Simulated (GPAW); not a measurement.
# Optical response of Ni2TeSe (model structure)

Aim: the dielectric function of Ni2TeSe (model structure), and the optical constants that follow from it. The structure is a model built here, which may or may not match a known phase. It was built so: 1 of the 2 Te atoms of the cell replaced by Se in the P6_3/mmc structure of NiTe. The cell given below was relaxed beforehand with the unnamed code.

Method: DFT, revPBE, plane-wave PAW (GPAW data sets), scalar-relativistic, RPA, optical limit, in GPAW 26.7.0.

## 1. The starting structure

It takes space group P-6m2 (No. 187, hexagonal). The conventional cell has a = 3.903 Å, b = 3.903 Å, c = 5.292 Å, α = 90.00°, β = 90.00°, γ = 120.00°. Te has 6 Ni at 2.63 Å nearest. Se has 6 Ni at 2.59 Å nearest. Nearest to Ni lie 2 Ni at 2.57 to 2.72 Å and 3 Se at 2.59 Å and 3 Te at 2.63 Å. 1 of the 2 Te atoms of the cell replaced by Se in the P6_3/mmc structure of NiTe. Farther neighbours and most contacts between anions are not listed.

As a file:

```cif
data_structure
_symmetry_space_group_name_H-M 'P-6m2'
_symmetry_Int_Tables_number 187
_cell_length_a 3.9027
_cell_length_b 3.9027
_cell_length_c 5.2922
_cell_angle_alpha 90.000
_cell_angle_beta 90.000
_cell_angle_gamma 120.000
_cell_volume 69.81
loop_
_atom_site_label
_atom_site_type_symbol
_atom_site_symmetry_multiplicity
_atom_site_Wyckoff_symbol
_atom_site_fract_x
_atom_site_fract_y
_atom_site_fract_z
_atom_site_occupancy
Te1 Te 1 a 0.00000 0.00000 0.00000 1
Se1 Se 1 d 0.33333 0.66667 0.50000 1
Ni1 Ni 2 i 0.66667 0.33333 0.25719 1
```

## 2. Bands for the response

The response needs many more empty bands than the density does.

This step: DFT, revPBE, plane-wave PAW (GPAW data sets), scalar-relativistic, bands at fixed density (GPAW 26.7.0).

Contents of nscf.py:

```python
from ase.dft.bandgap import bandgap
from gpaw import GPAW, FermiDirac

calc = GPAW('gs.gpw').fixed_density(kpts={'size': (12, 12, 6), 'gamma': True}, nbands=44, convergence={'bands': 38},
                                    occupations=FermiDirac(0.05), txt='nscf.txt')
print('gap (eV)', bandgap(calc, output=None)[0])
print('direct gap (eV)', bandgap(calc, direct=True, output=None)[0])
calc.write('full.gpw', mode='all')
```

The run is started by

```
$ OMP_NUM_THREADS=1 python nscf.py
```

Numbers of over 12 decimals in the logs are rounded to 6 here.

Output:

```text
Diagonalizing LCAO Hamiltonian
Converting LCAO to pw mode
convergence criteria:
- Maximum integral of absolute [eigenst]ate change: 4e-08 eV^2 / valence electron
maximum number of iterations: 150

SCF iterations
|iter     |      energy | eigst |  dens |  magmom |
|iter:   1||             | +2.63 |       |  +0.0002|
|iter:   2||             | +1.89 |       |  +0.0002|
|iter:   3||             | +1.07 |       |  +0.0002|
|iter:   4||             | +0.33 |       |  +0.0002|
|iter:   5||             | -0.24 |       |  +0.0002|
|iter:   6||             | -0.81 |       |  +0.0002|
|iter:   7||             | -1.29 |       |  +0.0002|
|iter:   8||             | -1.82 |       |  +0.0002|
|iter:   9||             | -2.31 |       |  +0.0002|
|iter:  10||             | -2.85 |       |  +0.0002|
|iter:  11||             | -3.34 |       |  +0.0002|
|iter:  12||             | -3.84 |       |  +0.0002|
|iter:  13||             | -4.33 |       |  +0.0002|
|iter:  14||             | -4.81 |       |  +0.0002|
|iter:  15||             | -5.27 |       |  +0.0002|
|iter:  16||             | -5.76 |       |  +0.0002|
|iter:  17||             | -6.22 |       |  +0.0002|
|iter:  18||             | -6.69 |       |  +0.0002|
|iter:  19||             | -7.12 |       |  +0.0002|
|iter:  20||             | -7.51c|       |  +0.0002|
SCF steps: 20
  __  _  _
 | _ |_)|_||  |
 |__||  | ||/\| - 26.7.0

Versions:
  Python: 3.12.14
  ASE:    3.29.0
  Numpy:  2.5.5
  Scipy:  1.18.1
  Libxc:  7.0.0

Input parameters:
  mode=PW(ecut=400.0),
  convergence={'bands': 38},
  gpts=array([20, 20, 25]),
  kpts=MonkhorstPack(size=(12, 12, 6), gamma=True),
  maxiter=150,
  nbands=44,
  occupations=Occupations(name='fermi-dirac', width=0.05, fixmagmom=False),
  parallel={},
  xc=XC(name='revPBE')

--- standard output ---
gap (eV) 0.0
direct gap (eV) 0.0
```

Wall time 11 min (1 thread of Arm Neoverse V2, shared host); peak memory 0.71 GiB.

## 3. Dielectric function, RPA

Transitions between filled and empty bands, summed over the zone, give the optical response, so mesh, band count and broadening shape it.

The induced potential is part of this response.

This step: DFT, revPBE, plane-wave PAW (GPAW data sets), scalar-relativistic, RPA, optical limit (GPAW 26.7.0).

Contents of df.py:

```python
from gpaw.response.df import DielectricFunction

df = DielectricFunction('full.gpw', frequencies={'type': 'nonlinear', 'domega0': 0.03, 'omega2': 8},
                        ecut=50,
                        eta=0.05,
                        nbands=38,
                        rate=0.1,
                        txt='df.txt')
for direction in ['x', 'z']:
    df.get_dielectric_function(xc='RPA', direction=direction, filename=f'df_{direction}.csv')
```

The run is started by

```
$ OMP_NUM_THREADS=1 python df.py
```

Output:

```text
Using integrator: PointIntegrator
NonLinearFrequencyDescriptor(from 0.000 to 81.948 eV, 522 points)
Nonperiodic BCs:  [False False False]
Using integrator: PointIntegrator
NonLinearFrequencyDescriptor(from 0.000 to 81.948 eV, 522 points)
Nonperiodic BCs:  [False False False]
Using integrator: PointIntegrator

Calculating chi0 body with:
    Ground state adapter containing:
    Number of spins: 2
    Number of kpoints: 864
    Number of irreducible kpoints: 242
    Number of completely occupied states: 18
    Number of partially occupied states: 24

    Linear response parametrization:
    q_c: [0.0, 0.0, 0.0]
    Number of frequency points: 522
    Planewave cutoff: 50.0
    Number of bands: 38
    Number of planewaves: 55
    Broadening (eta): 0.05

Integrating chi0 body.

Symmetries of q_c:
    Direct symmetries (Uq -> q): 2
    Indirect symmetries (TUq -> q): 2
In total 4 allowed symmetries.

242 groups of equivalent kpoints. 71.990741% reduction.

Integral kind: spectral function

Calculating chi0 optical extensions with:
    Ground state adapter containing:
    Number of spins: 2
    Number of kpoints: 864
    Number of irreducible kpoints: 242
    Number of completely occupied states: 18
    Number of partially occupied states: 24

    Linear response parametrization:
    Number of frequency points: 522
    Planewave cutoff: 50.0
    Number of bands: 38
    Number of planewaves: 55
    Broadening (eta): 0.05
Integrating chi0 head and wings.

Symmetries of q_c:
    Direct symmetries (Uq -> q): 2
    Indirect symmetries (TUq -> q): 2
In total 4 allowed symmetries.

242 groups of equivalent kpoints. 71.990741% reduction.

Integral kind: spectral function wings

Calculating drude chi0 with:
    Number of frequency points:522
    Plasma frequency decay rate: 0.1 eV

    Ground state adapter containing:
    Number of spins: 2
    Number of kpoints: 864
    Number of irreducible kpoints: 242
    Number of completely occupied states: 18
    Number of partially occupied states: 24

Symmetries of q_c:
    Direct symmetries (Uq -> q): 2
    Indirect symmetries (TUq -> q): 2
In total 4 allowed symmetries.

242 groups of equivalent kpoints. 71.990741% reduction.

Integral kind: intraband
Plasma frequency:
[[4.67+0.j   0.  -0.04j 0.  +0.02j]
 [0.  -0.04j 4.67+0.j   0.02-0.j  ]
 [0.  +0.02j 0.02-0.j   5.53+0.j  ]]
```

Elapsed: 75 s, on 1 thread; peak memory 0.39 GiB.

The Im ε has structure finer than the step of the table below, so its rows give means over 0.5 eV, whole bins alone (the curve runs from 0.305 to 15.0 eV). Peaks (eV: height): E ∥ x 0.94: 49.9; E ∥ z 3.68: 14.4.

Sum at mesh points, not converged in k. Table of Im ε by photon energy; means over each step:

| photon energy (eV) | E ∥ x | E ∥ z |
| --- | --- | --- |
| 1.0 | 37.6 | 37.3 |
| 1.5 | 24.2 | 17.7 |
| 2.0 | 14.3 | 8.07 |
| 2.5 | 9.72 | 6.15 |
| 3.0 | 8.53 | 7.57 |
| 3.5 | 8.36 | 12.1 |
| 4.0 | 9.00 | 9.36 |
| 4.5 | 8.43 | 6.57 |
| 5.0 | 6.99 | 4.92 |
| 5.5 | 4.72 | 3.16 |
| 6.0 | 3.73 | 4.92 |
| 6.5 | 4.20 | 5.02 |
| 7.0 | 5.36 | 6.22 |
| 7.5 | 6.16 | 4.44 |
| 8.0 | 6.42 | 3.23 |
| 8.5 | 4.59 | 2.89 |
| 9.0 | 3.18 | 3.67 |
| 9.5 | 2.91 | 2.29 |
| 10.0 | 2.80 | 2.97 |
| 10.5 | 2.15 | 2.72 |
| 11.0 | 2.18 | 2.75 |
| 11.5 | 1.76 | 2.02 |
| 12.0 | 1.48 | 1.64 |
| 12.5 | 1.42 | 1.67 |
| 13.0 | 1.17 | 1.49 |
| 13.5 | 1.08 | 1.31 |
| 14.0 | 1.13 | 1.23 |
| 14.5 | 1.11 | 1.14 |

Values under 1 per cm are given as 1; sum at mesh points, not converged in k. The absorption coefficient by photon energy:

| photon energy (eV) | E ∥ x (1/cm) | E ∥ z (1/cm) |
| --- | --- | --- |
| 0.492 | 7.0e5 | 8.1e5 |
| 1.010 | 7.2e5 | 8.1e5 |
| 1.486 | 7.6e5 | 9.0e5 |
| 1.985 | 7.4e5 | 7.7e5 |
| 2.508 | 7.5e5 | 6.7e5 |
| 3.018 | 7.4e5 | 6.4e5 |
| 3.510 | 7.6e5 | 8.8e5 |
| 3.980 | 8.5e5 | 1.0e6 |
| 4.516 | 1.1e6 | 1.1e6 |
| 4.981 | 1.2e6 | 9.3e5 |
| 5.515 | 1.1e6 | 6.7e5 |
| 6.021 | 9.1e5 | 1.0e6 |
| 6.494 | 8.9e5 | 1.0e6 |
| 6.985 | 1.1e6 | 1.5e6 |
| 7.496 | 1.3e6 | 1.5e6 |
| 8.026 | 2.0e6 | 1.4e6 |
| 8.516 | 1.9e6 | 1.2e6 |
| 9.023 | 1.6e6 | 1.5e6 |
| 9.483 | 1.5e6 | 1.3e6 |
| 10.026 | 1.6e6 | 1.3e6 |
| 10.519 | 1.6e6 | 1.6e6 |
| 11.029 | 1.6e6 | 1.7e6 |
| 11.479 | 1.7e6 | 1.7e6 |
| 12.023 | 1.5e6 | 1.5e6 |
| 12.504 | 1.6e6 | 1.5e6 |
| 13.000 | 1.5e6 | 1.6e6 |
| 13.512 | 1.4e6 | 1.5e6 |
| 14.040 | 1.5e6 | 1.5e6 |
| 14.493 | 1.5e6 | 1.5e6 |

The Im ε, E ∥ x has structure finer than the step of the table below, so its rows give means over 0.5 eV, whole bins alone (the curve runs from 0.305 to 15.0 eV). Peaks (eV: height): without local fields 0.94: 50.5; with local fields 0.94: 49.9.

Sum at mesh points, not converged in k. Im ε, E ∥ x against photon energy; means over each step:

| photon energy (eV) | without local fields | with local fields |
| --- | --- | --- |
| 1.0 | 37.9 | 37.6 |
| 1.5 | 24.4 | 24.2 |
| 2.0 | 14.3 | 14.3 |
| 2.5 | 9.43 | 9.72 |
| 3.0 | 8.31 | 8.53 |
| 3.5 | 8.56 | 8.36 |
| 4.0 | 9.45 | 9.00 |
| 4.5 | 8.85 | 8.43 |
| 5.0 | 7.34 | 6.99 |
| 5.5 | 4.98 | 4.72 |
| 6.0 | 3.93 | 3.73 |
| 6.5 | 4.59 | 4.20 |
| 7.0 | 6.17 | 5.36 |
| 7.5 | 7.38 | 6.16 |
| 8.0 | 7.13 | 6.42 |
| 8.5 | 4.81 | 4.59 |
| 9.0 | 3.52 | 3.18 |
| 9.5 | 3.44 | 2.91 |
| 10.0 | 3.17 | 2.80 |
| 10.5 | 2.30 | 2.15 |
| 11.0 | 2.30 | 2.18 |
| 11.5 | 1.75 | 1.76 |
| 12.0 | 1.59 | 1.48 |
| 12.5 | 1.46 | 1.42 |
| 13.0 | 1.26 | 1.17 |
| 13.5 | 1.12 | 1.08 |
| 14.0 | 1.08 | 1.13 |
| 14.5 | 0.971 | 1.11 |

The reflectivity at normal incidence has structure finer than the step of the table below, so its rows give means over 0.5 eV, whole bins alone (the curve runs from 0.305 to 15.0 eV). Peaks (eV: height): E ∥ x 0.46: 92.7, 5.12: 52.7, 8.09: 51.8, 8.64: 56.5, 11.63: 49.5; E ∥ z 3.72: 61.3, 4.47: 61.6, 5.22: 57.2, 7.21: 48.7, 7.61: 49.9, 9.28: 48.8, 11.56: 46.9.

Sum at mesh points, not converged in k. Reflectivity at normal incidence against photon energy; means over each step:

| photon energy (eV) | E ∥ x (%) | E ∥ z (%) |
| --- | --- | --- |
| 1.0 | 80.9 | 87.8 |
| 1.5 | 73.5 | 85.3 |
| 2.0 | 68.3 | 78.9 |
| 2.5 | 58.1 | 59.2 |
| 3.0 | 50.1 | 40.8 |
| 3.5 | 40.6 | 47.2 |
| 4.0 | 42.1 | 50.5 |
| 4.5 | 46.0 | 56.1 |
| 5.0 | 49.1 | 48.4 |
| 5.5 | 44.7 | 36.7 |
| 6.0 | 32.7 | 30.4 |
| 6.5 | 26.5 | 31.0 |
| 7.0 | 28.9 | 41.9 |
| 7.5 | 34.7 | 44.2 |
| 8.0 | 44.9 | 41.2 |
| 8.5 | 49.6 | 34.4 |
| 9.0 | 46.3 | 36.5 |
| 9.5 | 42.8 | 36.5 |
| 10.0 | 43.6 | 30.2 |
| 10.5 | 46.2 | 34.3 |
| 11.0 | 40.9 | 36.6 |
| 11.5 | 47.2 | 44.4 |
| 12.0 | 42.6 | 38.4 |
| 12.5 | 43.2 | 36.7 |
| 13.0 | 42.7 | 38.0 |
| 13.5 | 38.4 | 36.8 |
| 14.0 | 35.2 | 35.3 |
| 14.5 | 36.8 | 36.9 |

The loss function −Im 1/ε at q → 0 has structure finer than the step of the table below, so its rows give means over 0.5 eV, whole bins alone (the curve runs from 0.305 to 15.0 eV). Peaks (eV: height): E ∥ x 6.23: 0.273, 14.22: 0.669; E ∥ z 5.51: 0.403, 8.70: 0.340, 9.55: 0.397.

Sum at mesh points, not converged in k. Table of loss function −Im 1/ε at q → 0 by energy loss; means over each step:

| energy loss (eV) | E ∥ x | E ∥ z |
| --- | --- | --- |
| 1.0 | 0.0140 | 0.00772 |
| 1.5 | 0.0258 | 0.0134 |
| 2.0 | 0.0421 | 0.0305 |
| 2.5 | 0.0746 | 0.0918 |
| 3.0 | 0.101 | 0.128 |
| 3.5 | 0.120 | 0.0789 |
| 4.0 | 0.111 | 0.0942 |
| 4.5 | 0.111 | 0.101 |
| 5.0 | 0.118 | 0.148 |
| 5.5 | 0.170 | 0.260 |
| 6.0 | 0.252 | 0.204 |
| 6.5 | 0.236 | 0.199 |
| 7.0 | 0.183 | 0.146 |
| 7.5 | 0.162 | 0.177 |
| 8.0 | 0.135 | 0.238 |
| 8.5 | 0.149 | 0.302 |
| 9.0 | 0.207 | 0.239 |
| 9.5 | 0.244 | 0.342 |
| 10.0 | 0.245 | 0.322 |
| 10.5 | 0.271 | 0.318 |
| 11.0 | 0.316 | 0.299 |
| 11.5 | 0.300 | 0.302 |
| 12.0 | 0.399 | 0.421 |
| 12.5 | 0.403 | 0.436 |
| 13.0 | 0.483 | 0.460 |
| 13.5 | 0.601 | 0.532 |
| 14.0 | 0.633 | 0.587 |
| 14.5 | 0.612 | 0.602 |

From ε follow the optical constants at some laser and lamp lines:

| wavelength (nm) | n x | k x | R (%) x | 1/α x | n z | k z | R (%) z | 1/α z |
| --- | --- | --- | --- | --- | --- | --- | --- | --- |
| 1064 | 2.90 | 5.786 | 76.2 | 15 nm | 1.96 | 7.256 | 87.2 | 12 nm |
| 800 | 2.44 | 5.013 | 73.6 | 13 nm | 1.23 | 5.635 | 86.6 | 11 nm |
| 633 | 1.91 | 3.707 | 65.6 | 14 nm | 1.02 | 3.913 | 79.0 | 13 nm |
| 532 | 1.45 | 3.264 | 65.1 | 13 nm | 0.93 | 3.000 | 70.8 | 14 nm |
| 365 | 2.01 | 1.983 | 38.1 | 15 nm | 2.79 | 2.423 | 44.9 | 12 nm |
| 248 | 1.57 | 2.402 | 49.2 | 8.2 nm | 1.26 | 1.821 | 40.5 | 11 nm |
| 193 | 1.45 | 1.393 | 27.0 | 11 nm | 1.51 | 1.656 | 33.2 | 9.3 nm |

A polished face would reflect 68 % of daylight and look yellow (CIE x = 0.342, y = 0.365 under D65).

## 4. Outcome

In words: At this level (revPBE, RPA) Ni2TeSe is a metal. The mesh is too coarse to trust the carriers' weight, the reflectivity or the colour to better than tens of per cent. A polished face would reflect 68 % of daylight and look yellow (CIE x = 0.342, y = 0.365 under D65). The carriers' damping of 0.1 eV is typed, not computed; it shapes the response at the lowest energies. Spin-orbit coupling is left out although heavy atoms are present. The magnetic state comes from one start and need not be the lowest. In this version of GPAW the matrix elements of the optical limit are incomplete, which can lower ε − 1 by up to a tenth where first-row anions or d states rule, and shift it by more in d metals. GPAW's carrier term has the form −ωp²/(ω + i·rate)², which damps like twice the rate and fails at low energy, so the curves leave the lowest energies out. The sum runs over mesh points 0.20 Å⁻¹ apart with no interpolation, so peaks are partly noise of the mesh, and the Drude plasma energy, a sum over the Fermi surface, isn't converged.

[Machine, clock and banner lines and Python warnings are left out of the logs.]

[Logs are printed without paths, hosts, clocks, repeated set-up lines and the standing remarks that a program may print on its own settings, such as how far it seeks lower states.]

[Hosts, paths, dates, database ids (printed as entryN), source tags and the programs' standing remarks are cut or masked in the printed files.]
